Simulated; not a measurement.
# Charge state 0 of V_B-H in B (R-3m)

Aim: the structure, spin and electronic states of V_B-H in B (R-3m) with charge 0. The model is a cell of 96 host atoms with 1 B taken out and 1 H put in.

Calculated with an electronic-structure code; plane-wave PAW DFT, PBEsol; relaxation and single points of a defect supercell.

### 1. Starting point

The cell holds 96 atoms: 95 B and 1 H. Its edges and angles: a = 10.057 Å, b = 10.057 Å, c = 10.057 Å, α = 58.0°, β = 58.0°, γ = 58.0°. It derives from B (space group R-3m). Nearest the centre at fractional (0.611, 0.611, 0.315): H96 at 0.28 Å, B58 at 1.77 Å, B35 at 1.77 Å, B74 at 1.79 Å, B29 at 1.79 Å, B52 at 1.79 Å, B80 at 1.99 Å, B79 at 1.99 Å.

Known beforehand: the electronic dielectric constant, (10.40, 10.40, 7.74), and the static one, (10.58, 10.58, 7.78), computed on the host (DFPT, PBEsol).

The cell's shortest repeat is 9.8 Å.

The run is spin-polarised, with the moment locked to 2 μB.

### 2. Relaxation, PBEsol

Each atom starts 0.05 Å or so off its site in a random direction. Forces are taken at one point at (¼, ¼, ¼). The moment is locked at 2 μB to get this spin state; other moments, where tried, are runs of their own.

File q0_M2.relax/input.yaml:

```yaml
crystal:
  lattice:
    - [4.87628785, 2.8153261, 8.33286617]
    - [-4.87628785, 2.8153261, 8.33286617]
    - [0.0, -5.63065221, 8.33286617]
  atoms:
    - { symbol: B, position: [0.00530857, 0.32691151, 0.00530857] }
    - { symbol: B, position: [0.00530857, 0.00530857, 0.32691151] }
    - { symbol: B, position: [0.32691151, 0.00530857, 0.00530857] }
[... 2 atom lines left out ...]
    - { symbol: B, position: [0.49469143, 0.49469143, 0.17308849] }
    - { symbol: B, position: [0.11079417, 0.31490406, 0.11079417] }
[... 1 atom line left out ...]
    - { symbol: B, position: [0.31490406, 0.11079417, 0.11079417] }
[... 3 atom lines left out ...]
    - { symbol: B, position: [0.00530857, 0.32691151, 0.50530857] }
[... 1 atom line left out ...]
    - { symbol: B, position: [0.32691151, 0.00530857, 0.50530857] }
[... 2 atom lines left out ...]
    - { symbol: B, position: [0.49469143, 0.49469143, 0.67308849] }
[... 5 atom lines left out ...]
    - { symbol: B, position: [0.38920583, 0.38920583, 0.68509594] }
[... 1 atom line left out ...]
    - { symbol: B, position: [0.00530857, 0.50530857, 0.32691151] }
[... 2 atom lines left out ...]
    - { symbol: B, position: [0.49469143, 0.67308849, 0.49469143] }
    - { symbol: B, position: [0.49469143, 0.99469143, 0.17308849] }
[... 3 atom lines left out ...]
    - { symbol: B, position: [0.18509594, 0.88920583, 0.38920583] }
    - { symbol: B, position: [0.38920583, 0.68509594, 0.38920583] }
    - { symbol: B, position: [0.38920583, 0.88920583, 0.18509594] }
[... 2 atom lines left out ...]
    - { symbol: B, position: [0.32691151, 0.50530857, 0.50530857] }
[... 1 atom line left out ...]
    - { symbol: B, position: [0.49469143, 0.67308849, 0.99469143] }
[... 1 atom line left out ...]
    - { symbol: B, position: [0.11079417, 0.81490406, 0.61079417] }
[... 1 atom line left out ...]
    - { symbol: B, position: [0.31490406, 0.61079417, 0.61079417] }
[... 4 atom lines left out ...]
    - { symbol: B, position: [0.50530857, 0.00530857, 0.32691151] }
[... 1 atom line left out ...]
    - { symbol: B, position: [0.67308849, 0.49469143, 0.49469143] }
[... 1 atom line left out ...]
    - { symbol: B, position: [0.99469143, 0.49469143, 0.17308849] }
[... 3 atom lines left out ...]
    - { symbol: B, position: [0.68509594, 0.38920583, 0.38920583] }
    - { symbol: B, position: [0.88920583, 0.18509594, 0.38920583] }
    - { symbol: B, position: [0.88920583, 0.38920583, 0.18509594] }
    - { symbol: B, position: [0.50530857, 0.32691151, 0.50530857] }
[... 2 atom lines left out ...]
    - { symbol: B, position: [0.67308849, 0.49469143, 0.99469143] }
[... 2 atom lines left out ...]
    - { symbol: B, position: [0.61079417, 0.31490406, 0.61079417] }
[... 1 atom line left out ...]
    - { symbol: B, position: [0.81490406, 0.11079417, 0.61079417] }
[... 3 atom lines left out ...]
    - { symbol: B, position: [0.50530857, 0.82691151, 0.00530857] }
    - { symbol: B, position: [0.50530857, 0.50530857, 0.32691151] }
    - { symbol: B, position: [0.82691151, 0.50530857, 0.00530857] }
[... 3 atom lines left out ...]
    - { symbol: B, position: [0.61079417, 0.81490406, 0.11079417] }
    - { symbol: B, position: [0.81490406, 0.61079417, 0.11079417] }
    - { symbol: B, position: [0.68509594, 0.88920583, 0.38920583] }
    - { symbol: B, position: [0.88920583, 0.68509594, 0.38920583] }
    - { symbol: B, position: [0.88920583, 0.88920583, 0.18509594] }
    - { symbol: B, position: [0.50530857, 0.82691151, 0.50530857] }
    - { symbol: B, position: [0.50530857, 0.50530857, 0.82691151] }
    - { symbol: B, position: [0.82691151, 0.50530857, 0.50530857] }
    - { symbol: B, position: [0.67308849, 0.99469143, 0.99469143] }
    - { symbol: B, position: [0.99469143, 0.67308849, 0.99469143] }
[... 4 atom lines left out ...]
    - { symbol: B, position: [0.68509594, 0.88920583, 0.88920583] }
    - { symbol: B, position: [0.88920583, 0.68509594, 0.88920583] }
[... 1 atom line left out ...]
    - { symbol: H, position: [0.621658, 0.576331, 0.327193] }
  host:
    repeats: [2, 2, 2]
    atoms:
      - { symbol: B, position: [0.01061714, 0.65382302, 0.01061714] }
      - { symbol: B, position: [0.01061714, 0.01061714, 0.65382302] }
      # ... 10 more atoms of the perfect host
basis:
  ecutwfc: 420
  xc_grid: 2
hamiltonian:
  xc: pbesol
  pseudopotentials: { kind: paw, paw: { folder: soft_1 }, xc_functional: pbe }
kpoints:
  mp_grid: { grid: [1, 1, 1], shift: [0.25, 0.25, 0.25] }
magnetization:
  spin_polarized: true
  initial_magnetization: 2
  spin_locking: { lock_magnetization: hard }
scf:
  occupations: { method: fixed }
  max_iter: 80
output:
  forces: true
  charged_corrections:
    epsilon: [10.4, 10.4, 7.74]
    static_epsilon: [10.58, 10.58, 7.78]
    defect_position: [0.610794, 0.610794, 0.314904]
relax:
  f_tol: 0.02
  max_steps: 80
  random_displacement: { amplitude: 0.05, seed: 5698 }
checkpoint:
  write: "../q0_M2.relax.run"
  compress: false
  write_wavefunctions: true
  write_every: 100000
```

The run is started by

```sh
dft run input.yaml --threads 4 --pin off --max-ram 7536MiB --backend cpu --events-out ev --progress --plain --runs-dir out
```

Numbers of over 12 decimals in the logs are rounded to 6 here.

Log:

```text
[... repeated set-up lines and file paths are left out, and long positions are rounded to six places ...]
Engine: dft, aarch64-unknown-linux-gnu
Pseudopotentials: kind: paw
Pseudopotential: B, paw, valence charge 3, recommended cutoff 420 eV (normal), soft_1/B.paw
Pseudopotential: H, paw, valence charge 1, recommended cutoff 420 eV (normal), soft_1/H.paw
Functional definition: PBEsol
  exchange = pbesol_x
  correlation = pbesol_c
Crystal: 96 atoms, lattice volume = 686.379 Å³
Basis set: ecut = 420 eV, 13449 PW (Γ), exchange–correlation on 144×144×144 points (8 copies of the dense FFT grid, shifted against one another)
Bands: 240, of which v1, the nominal top of the filled ones, is band 143 counted from 1 (142 counted from 0)
Symmetry: 1 space group operations
k-points: 1
Non-local potential: B, projectors of the file, l = 0: 2, l = 1: 2, l = 2: 1
Non-local potential: H, projectors of the file, l = 0: 2, l = 1: 1
PAW form: soft (Blöchl's): semilocal exchange-correlation on the pseudo side does not see the compensation charge
PAW frozen core: B, regenerated for the run's functional, and the local potential with it (the file was generated under x = pbe(κ = 0.804, μ = 0.219515), c = pbe(β = 0.066725))
PAW one-centre angular grid: B, 110 points (default); XC on 64 Gauss nodes
PAW one-centre angular grid: H, 110 points (default); XC on 64 Gauss nodes
Initial density: superposition of atomic densities (chi_scale 0.1, normalization cell)
Starting moments: Σ|m| = 2 μB on 96 of 96 sites
Initial wavefunctions: pseudopotential atomic-orbital guess
Functional: x = pbesol(κ = 0.804, μ = 0.123457), c = pbesol(β = 0.046)
SCF iter   1: F=—  HF=-14546.025119 eV  |F-HF|=—  |Δ(HF+E_count)|=         —  Δρ=4.75e-2 (↑4.75e-2 ↓4.72e-2)  dr2=9.39e1  dr2_m=4.52e-2  M=2.000 μB ∫|m|=2.001 μB  β_m=0.30  ethr=3.10e-3  ⟨swp⟩=5.0  Hψ=1974  notcnv=0  defer=184
preconditioner: auto → Resta (q_TF=auto, 2.358 Å⁻¹)  ε∞=4.5  [insulator: Δε(μ)=0.114 eV  Ē_g=12.877 eV  n_scr=168 (ndim 8)  ℏωp=24.0 eV  f_vac=0.000  ε∞_Penn≈4.5]
spin=Collinear: Resta preconditioning applied to the charge; magnetization (m = ρ↑ − ρ↓) channel mixes plain (no charge-response kernel on spin).
SCF iter   2: F=—  HF=-14528.754976 eV  |F-HF|=—  |Δ(HF+E_count)|=    1.73e1  Δρ=3.36e-2 (↑3.34e-2 ↓3.36e-2)  dr2=4.48e1  dr2_m=7.81e-2  M=2.000 μB ∫|m|=2.008 μB  β_m=0.62  ethr=3.10e-3  ⟨swp⟩=2.0  Hψ=700  notcnv=0  defer=186
SCF iter   3: F=—  HF=-14514.166332 eV  |F-HF|=—  |Δ(HF+E_count)|=    1.46e1  Δρ=1.31e-2 (↑6.16e-3 ↓1.31e-2)  dr2=8.92e0  dr2_m=1.74e-1  M=2.000 μB ∫|m|=2.217 μB  β_m=0.55  ethr=3.10e-3  ⟨swp⟩=2.5  Hψ=608  notcnv=0  defer=188
SCF iter   4: F=—  HF=-14512.761096 eV  |F-HF|=—  |Δ(HF+E_count)|=    1.41e0  Δρ=7.85e-3 (↑2.98e-3 ↓7.85e-3)  dr2=2.21e0  dr2_m=8.36e-2  M=2.000 μB ∫|m|=2.160 μB  β_m=0.77  ethr=3.10e-3  ⟨swp⟩=2.0  Hψ=498  notcnv=0  defer=181
SCF iter   5: F=—  HF=-14512.848085 eV  |F-HF|=—  |Δ(HF+E_count)|=   8.70e-2  Δρ=5.88e-3 (↑1.35e-3 ↓5.88e-3)  dr2=1.58e0  dr2_m=4.08e-2  M=2.000 μB ∫|m|=2.096 μB  β_m=0.70  ethr=7.72e-4  ⟨swp⟩=2.5  Hψ=518  notcnv=0  defer=190
SCF iter   6: F=—  HF=-14512.701767 eV  |F-HF|=—  |Δ(HF+E_count)|=   1.46e-1  Δρ=4.64e-3 (↑6.26e-4 ↓4.64e-3)  dr2=7.82e-1  dr2_m=2.98e-2  M=2.000 μB ∫|m|=2.097 μB  β_m=0.73  ethr=5.51e-4  ⟨swp⟩=1.0  Hψ=496  notcnv=0  defer=187
SCF iter   7: F=—  HF=-14512.611763 eV  |F-HF|=—  |Δ(HF+E_count)|=   9.00e-2  Δρ=2.67e-3 (↑2.15e-4 ↓2.67e-3)  dr2=2.24e-1  dr2_m=1.11e-2  M=2.000 μB ∫|m|=2.093 μB  β_m=0.87  ethr=2.73e-4  ⟨swp⟩=2.0  Hψ=308  notcnv=0  defer=185
SCF iter   8: F=—  HF=-14512.607710 eV  |F-HF|=—  |Δ(HF+E_count)|=   4.05e-3  Δρ=4.66e-3 (↑1.00e-4 ↓4.66e-3)  dr2=6.70e-1  dr2_m=3.38e-2  M=2.000 μB ∫|m|=2.149 μB  β_m=0.62  ethr=7.82e-5  ⟨swp⟩=3.0  Hψ=455  notcnv=0  defer=190  recentre
SCF iter   9: F=—  HF=-14512.598152 eV  |F-HF|=—  |Δ(HF+E_count)|=   9.56e-3  Δρ=1.66e-3 (↑8.10e-5 ↓1.66e-3)  dr2=8.29e-2  dr2_m=4.48e-3  M=2.000 μB ∫|m|=2.092 μB  β_m=0.75  ethr=7.82e-5  ⟨swp⟩=1.5  Hψ=400  notcnv=0  defer=180
SCF iter  10: F=—  HF=-14512.594946 eV  |F-HF|=—  |Δ(HF+E_count)|=   3.21e-3  Δρ=3.86e-4 (↑4.52e-5 ↓3.86e-4)  dr2=2.56e-3  dr2_m=2.55e-4  M=2.000 μB ∫|m|=2.098 μB  β_m=0.88  ethr=2.90e-5  ⟨swp⟩=1.5  Hψ=303  notcnv=0  defer=180
SCF iter  11: F=—  HF=-14512.595740 eV  |F-HF|=—  |Δ(HF+E_count)|=   7.94e-4  Δρ=7.66e-4 (↑9.29e-5 ↓7.66e-4)  dr2=1.33e-2  dr2_m=7.99e-4  M=2.000 μB ∫|m|=2.106 μB  β_m=0.88  ethr=8.94e-7  ⟨swp⟩=2.5  Hψ=666  notcnv=0  defer=187
SCF iter  12: F=—  HF=-14512.595200 eV  |F-HF|=—  |Δ(HF+E_count)|=   5.40e-4  Δρ=6.63e-5 (↑1.09e-5 ↓6.63e-5)  dr2=1.43e-4  dr2_m=7.05e-6  M=2.000 μB ∫|m|=2.103 μB  β_m=0.83  ethr=8.94e-7  ⟨swp⟩=2.0  Hψ=545  notcnv=0  defer=180
SCF iter  13: F=—  HF=-14512.595201 eV  |F-HF|=—  |Δ(HF+E_count)|=   1.74e-6  Δρ=9.97e-5 (↑5.04e-6 ↓9.97e-5)  dr2=2.60e-4  dr2_m=1.60e-5  M=2.000 μB ∫|m|=2.104 μB  β_m=0.83  ethr=5.02e-8  ⟨swp⟩=2.5  Hψ=441  notcnv=0  defer=180
SCF iter  14: F=—  HF=-14512.595201 eV  |F-HF|=—  |Δ(HF+E_count)|=   2.57e-7  Δρ=8.31e-5 (↑2.19e-6 ↓8.31e-5)  dr2=1.81e-4  dr2_m=1.08e-5  M=2.000 μB ∫|m|=2.104 μB  β_m=0.66  ethr=5.02e-8  ⟨swp⟩=1.5  Hψ=402  notcnv=0  defer=180
SCF iter  15: F=—  HF=-14512.595198 eV  |F-HF|=—  |Δ(HF+E_count)|=   2.85e-6  Δρ=3.41e-5 (↑9.63e-7 ↓3.41e-5)  dr2=3.05e-5  dr2_m=1.81e-6  M=2.000 μB ∫|m|=2.104 μB  β_m=0.83  ethr=5.02e-8  ⟨swp⟩=1.0  Hψ=302  notcnv=0  defer=180
SCF iter  16: F=—  HF=-14512.595198 eV  |F-HF|=—  |Δ(HF+E_count)|=   6.01e-7  Δρ=4.92e-6 (↑3.39e-7 ↓4.92e-6)  dr2=5.40e-7  dr2_m=3.75e-8  M=2.000 μB ∫|m|=2.104 μB  β_m=0.87  ethr=3.50e-9  ⟨swp⟩=2.0  Hψ=1050  notcnv=0
SCF iter  17: F=-14512.595198 eV  HF=-14512.595198 eV  |F-HF|=2.50e-8  |Δ(HF+E_count)|=   8.88e-9  Δρ=1.09e-6 (↑8.55e-8 ↓1.09e-6)  dr2=3.05e-8  dr2_m=1.94e-9  M=2.000 μB ∫|m|=2.104 μB  ethr=1.89e-10  ⟨swp⟩=1.5  Hψ=625  notcnv=0
SCF 1 converged in 17 iterations: F = -14512.595198 eV  dr2 = 3.05e-8
  greatest PAW one-centre occupation: 0.556 electrons in one spin orbital (limit 2), on the B atom at site 38 (counted from 0), in its partial waves of l = 0
relax step   1: F+E_penalty+E_count = -14512.59519761 eV  Δ(F+E_penalty+E_count) = +0.000e0 eV  max|allowed force component| = 1.938e0 eV/Å  Δτ_max = 0.0000 Å  (17 SCF iters, dr2 threshold 1.00e-5 eV, accepted)
[... the SCF cycles and remarks between the steps are left out from here to the last step ...]
relax step   2: F+E_penalty+E_count = -14514.60951983 eV  Δ(F+E_penalty+E_count) = -2.014e0 eV  max|allowed force component| = 1.053e0 eV/Å  Δτ_max = 0.1037 Å  (8 SCF iters, dr2 threshold 1.00e-4 eV, accepted)
relax step   3: F+E_penalty+E_count = -14515.56260610 eV  Δ(F+E_penalty+E_count) = -9.531e-1 eV  max|allowed force component| = 2.973e-1 eV/Å  Δτ_max = 0.1952 Å  (6 SCF iters, dr2 threshold 6.93e-5 eV, accepted)
relax step   4: F+E_penalty+E_count = -14515.62300581 eV  Δ(F+E_penalty+E_count) = -6.040e-2 eV  max|allowed force component| = 3.889e-1 eV/Å  Δτ_max = 0.0659 Å  (6 SCF iters, dr2 threshold 7.04e-6 eV, accepted)
relax step   5: F+E_penalty+E_count = -14515.70064073 eV  Δ(F+E_penalty+E_count) = -7.763e-2 eV  max|allowed force component| = 2.577e-1 eV/Å  Δτ_max = 0.1951 Å  (6 SCF iters, dr2 threshold 1.20e-5 eV, accepted)
relax step   6: F+E_penalty+E_count = -14515.73007309 eV  Δ(F+E_penalty+E_count) = -2.943e-2 eV  max|allowed force component| = 2.022e-1 eV/Å  Δτ_max = 0.1265 Å  (5 SCF iters, dr2 threshold 2.92e-5 eV, accepted)
relax step   7: F+E_penalty+E_count = -14515.74074600 eV  Δ(F+E_penalty+E_count) = -1.067e-2 eV  max|allowed force component| = 1.497e-1 eV/Å  Δτ_max = 0.0425 Å  (5 SCF iters, dr2 threshold 1.80e-5 eV, accepted)
relax step   8: F+E_penalty+E_count = -14515.74290781 eV  Δ(F+E_penalty+E_count) = -2.162e-3 eV  max|allowed force component| = 1.036e-1 eV/Å  Δτ_max = 0.0317 Å  (4 SCF iters, dr2 threshold 1.23e-5 eV, accepted)
relax step   9: F+E_penalty+E_count = -14515.72829144 eV  Δ(F+E_penalty+E_count) = +1.462e-2 eV  max|allowed force component| = 1.322e-1 eV/Å  Δτ_max = 0.1102 Å  (6 SCF iters, dr2 threshold 5.15e-6 eV, rejected (line search))
relax step  10: F+E_penalty+E_count = -14515.74417476 eV  Δ(F+E_penalty+E_count) = -1.267e-3 eV  max|allowed force component| = 2.013e-2 eV/Å  Δτ_max = 0.0157 Å  (7 SCF iters, accepted)
SCF iter   1: F=—  HF=-14515.744089 eV  |F-HF|=—  |Δ(HF+E_count)|=         —  Δρ=6.18e-5 (↑6.14e-5 ↓6.18e-5)  dr2=1.39e-4  dr2_m=4.70e-7  M=2.000 μB ∫|m|=2.087 μB  β_m=0.30  ethr=1.77e-7  ⟨swp⟩=4.0  Hψ=892  notcnv=0  defer=181
SCF iter   2: F=—  HF=-14515.744069 eV  |F-HF|=—  |Δ(HF+E_count)|=   2.09e-5  Δρ=4.15e-5 (↑4.15e-5 ↓4.13e-5)  dr2=5.03e-5  dr2_m=2.31e-7  M=2.000 μB ∫|m|=2.087 μB  β_m=0.55  ethr=4.86e-8  ⟨swp⟩=1.0  Hψ=496  notcnv=0  defer=178
SCF iter   3: F=—  HF=-14515.744236 eV  |F-HF|=—  |Δ(HF+E_count)|=   1.67e-4  Δρ=7.72e-6 (↑7.72e-6 ↓7.37e-6)  dr2=1.03e-6  dr2_m=1.30e-8  M=2.000 μB ∫|m|=2.087 μB  β_m=0.68  ethr=1.76e-8  ⟨swp⟩=2.0  Hψ=574  notcnv=0  defer=178
iter 4 did not close the SCF: its close was put off for a magnetic moment that had not settled (scf_convergence_deferred on its scf_iter line)
SCF iter   4: F=-14515.744235 eV  HF=-14515.744235 eV  |F-HF|=2.57e-8  |Δ(HF+E_count)|=   2.59e-7  Δρ=1.31e-6 (↑1.23e-6 ↓1.31e-6)  dr2=5.58e-8  dr2_m=8.95e-10  M=2.000 μB ∫|m|=2.087 μB  β_m=0.72  ethr=3.50e-11  ⟨swp⟩=4.0  Hψ=1331  notcnv=0
SCF iter   5: F=-14515.744235 eV  HF=-14515.744235 eV  |F-HF|=1.04e-9  |Δ(HF+E_count)|=   3.55e-9  Δρ=3.82e-7 (↑3.73e-7 ↓3.82e-7)  dr2=5.24e-9  dr2_m=7.33e-11  M=2.000 μB ∫|m|=2.087 μB  ethr=1.95e-11  ⟨swp⟩=2.0  Hψ=950  notcnv=0
SCF 11 converged in 5 iterations: F = -14515.744235 eV  dr2 = 5.24e-9
relax step  11: F+E_penalty+E_count = -14515.74423525 eV  Δ(F+E_penalty+E_count) = -6.049e-5 eV  max|allowed force component| = 9.003e-3 eV/Å  Δτ_max = 0.0034 Å  (5 SCF iters, accepted)
NSCF: frozen V_eff on 1 k-points
the band table was solved once a step of the walk had ended and its energy, with any forces and stress, was formed, with the checks that follow a solve (2498 applications of the Hamiltonian). They found nothing against the state; [...]
SCF converged after 5 iterations
Magnetization: 2.0000 μB (144.0000 up, 142.0000 down)
Absolute magnetization: 2.0890 μB (∫|ρ↑−ρ↓|, with the PAW one-centre terms)
Spin contamination: 0.0027 ħ² per cell (⟨S²⟩ above its minimum at these occupations)
Per-site moments (μB) at R_I (Å): [(0.00440196, 0.688042), (0.00318697, 0.688087), (0.00476799, 0.688770), [... 93 left out ...]
Free energy (F): -14515.744235 eV
Harris-Foulkes:  -14515.744235 eV  (|F-HF|=1.04e-9)
Internal energy: -14515.744235 eV  (E = F + TS)
E sigma→0 (E₀):  -14515.744235 eV
Fermi energy:    9.188515 (↑ 9.376433, ↓ 8.838816) eV
--- Per-component energies (eV) ---
  E_band       = 728.826792
  E_kinetic    = 4790.648432
  E_local      = -2620.032113  (includes V_loc(G=0)·N_el)
  E_nonlocal   = 749.060174
  E_hartree    = 879.596995
  E_xc         = -3131.096975
  E_vxc        = -3700.495079  (∫ρ·V_xc dr)
  E_paw        = -7130.180723  (= ΣΔE_a)
  E_vpaw       = -249.548557  (= ΣTr[D̂ρ^β])
  E_aug_tail   = -0.000238  (compensation charges beyond the density's cutoff)
  E_ewald      = -8055.137323
  E_core_change = 1.397536  (= ΣΔE_core)
  E_smearing   = -0.000000  (= −TS)
  E_closure    = 0.000000  (closes the sum)
  Σ components = -14515.744235   (vs F -14515.744235, Δ=0.00e0)
--- Forces (eV/Å), atoms counted from 1 ---
  atom   1  B      0.00053094     0.00013506    -0.00187554
  atom   2  B     -0.00021585     0.00338076    -0.00479714
  [... 26 atoms left out ...]
  atom  29  B     -0.00309905     0.00293109     0.00398522
  [... 5 atoms left out ...]
  atom  35  B      0.00145738    -0.00015748     0.00039621
  atom  36  B     -0.00043034     0.00154956    -0.00009069
  [... 15 atoms left out ...]
  atom  52  B     -0.00361621    -0.00038315    -0.00236964
  [... 5 atoms left out ...]
  atom  58  B     -0.00269860     0.00213564    -0.00045445
  [... 1 atom left out ...]
  atom  60  B     -0.00096952     0.00081507    -0.00168307
  [... 13 atoms left out ...]
  atom  74  B      0.00162200     0.00469391    -0.00762263
  [... 4 atoms left out ...]
  atom  79  B      0.00197558     0.00003290    -0.00066285
  atom  80  B     -0.00193259     0.00117922    -0.00068888
  [... 15 atoms left out ...]
  atom  96  H      0.00198629    -0.00362571     0.00000763
  max |Σ_I F_I| component: 1.61e-5 eV/Å
--- Band table (eV) ---
  k-point 0 ↑: bands = ["-7.1479", "-6.7401", "-6.3291", "-6.3006", [... 232 left out ...] "18.7287", "18.7542", "18.7895", "18.8149"]
  k-point 0 ↓: bands = ["-7.1242", "-6.7021", "-6.3095", "-6.2888", [... 232 left out ...] "18.7624", "18.7880", "18.8289", "18.8542"]
--- Relaxed structure (11 steps of the walk, 10 accepted, 0 SCFs on fresh bases) ---
  F+E_penalty+E_count = -14515.74423525 eV   max|allowed force component| = 9.003e-3 eV/Å
  atoms:
    - { symbol: B, position: [0.000693, 0.328185, 0.008221] }
    - { symbol: B, position: [0.004500, 0.005406, 0.326374] }
    [... 26 atoms left out ...]
    - { symbol: B, position: [0.484572, 0.671777, 0.504857] }
    [... 5 atoms left out ...]
    - { symbol: B, position: [0.380952, 0.689101, 0.393961] }
    - { symbol: B, position: [0.401389, 0.873610, 0.190573] }
    [... 15 atoms left out ...]
    - { symbol: B, position: [0.669798, 0.485676, 0.510479] }
    [... 5 atoms left out ...]
    - { symbol: B, position: [0.686419, 0.382204, 0.393945] }
    [... 1 atom left out ...]
    - { symbol: B, position: [0.877752, 0.400066, 0.185613] }
    [... 13 atoms left out ...]
    - { symbol: B, position: [0.498860, 0.503336, 0.331393] }
    [... 4 atoms left out ...]
    - { symbol: B, position: [0.627515, 0.806101, 0.105120] }
    - { symbol: B, position: [0.808594, 0.627403, 0.101967] }
    [... 15 atoms left out ...]
    - { symbol: H, position: [0.656056, 0.545755, 0.362829] }
```

Elapsed: 2.9 min, on 4 threads of Arm Neoverse V1, shared host; peak memory 2 GiB; 11 min of CPU time.

Step by step:

| step | energy less that of the first step (eV) | largest force component (eV/Å) |
| --- | --- | --- |
| 1 | 0.0000 | 1.9384 |
| 2 | -2.0143 | 1.0533 |
| 3 | -2.9674 | 0.2973 |
| 4 | -3.0278 | 0.3889 |
| 5 | -3.1054 | 0.2577 |
| 6 | -3.1349 | 0.2022 |
| 7 | -3.1455 | 0.1497 |
| 8 | -3.1477 | 0.1036 |
| 9 | -3.1331 | 0.1322 |
| 10 | -3.1490 | 0.0201 |
| 11 | -3.1490 | 0.0090 |

Relaxation step 9 was tried and not accepted.

The atoms that moved most (Å, from the sites as typed, ahead of the random displacement, the mean shift of all atoms taken out):

| atom | dx | dy | dz | length |
| --- | --- | --- | --- | --- |
| H96 | 0.315 | -0.183 | 0.332 | 0.493 |
| B80 | -0.114 | 0.085 | 0.015 | 0.143 |
| B36 | 0.134 | -0.034 | 0.020 | 0.139 |
| B79 | 0.123 | 0.061 | 0.022 | 0.139 |
| B52 | 0.026 | -0.117 | 0.032 | 0.124 |
| B60 | -0.111 | 0.002 | 0.002 | 0.111 |
| B29 | -0.045 | -0.083 | -0.008 | 0.094 |
| B9 | 0.062 | -0.047 | 0.007 | 0.078 |

The largest force component ends at 0.0090 eV/Å, within the tolerance of 0.02 eV/Å. The energy fell by 3.15 eV, counted from the randomly displaced start.

The atoms nearest to the centre after the run:

| atom | distance (Å) |
| --- | --- |
| H96 | 0.671 |
| B58 | 1.829 |
| B74 | 1.834 |
| B35 | 1.839 |
| B29 | 1.867 |
| B52 | 1.905 |
| B79 | 1.980 |
| B80 | 2.008 |

Neighbours of the added atoms: H96: B52 1.33, B58 1.39, B29 1.90 Å.

Among the atoms that came to bonding distance: B52–H96 1.33 Å (from 1.67); B80–B79 1.75 Å (from 1.99).

(Part 1 of 3 ends here.)

[Logs are printed without paths, hosts, clocks, repeated set-up lines and the standing remarks that a program may print on its own settings, such as how far it seeks lower states.]

[Hosts, paths, dates, database ids (printed as entryN), source tags and the programs' standing remarks are cut or masked in the printed files.]

[A defect's name tells the site on which it was built; relaxed atoms can leave that site.]

[For some hosts the program warned that the k-mesh of the response run may be too coarse for force constants and the static dielectric constant; such warnings are not shown here.]
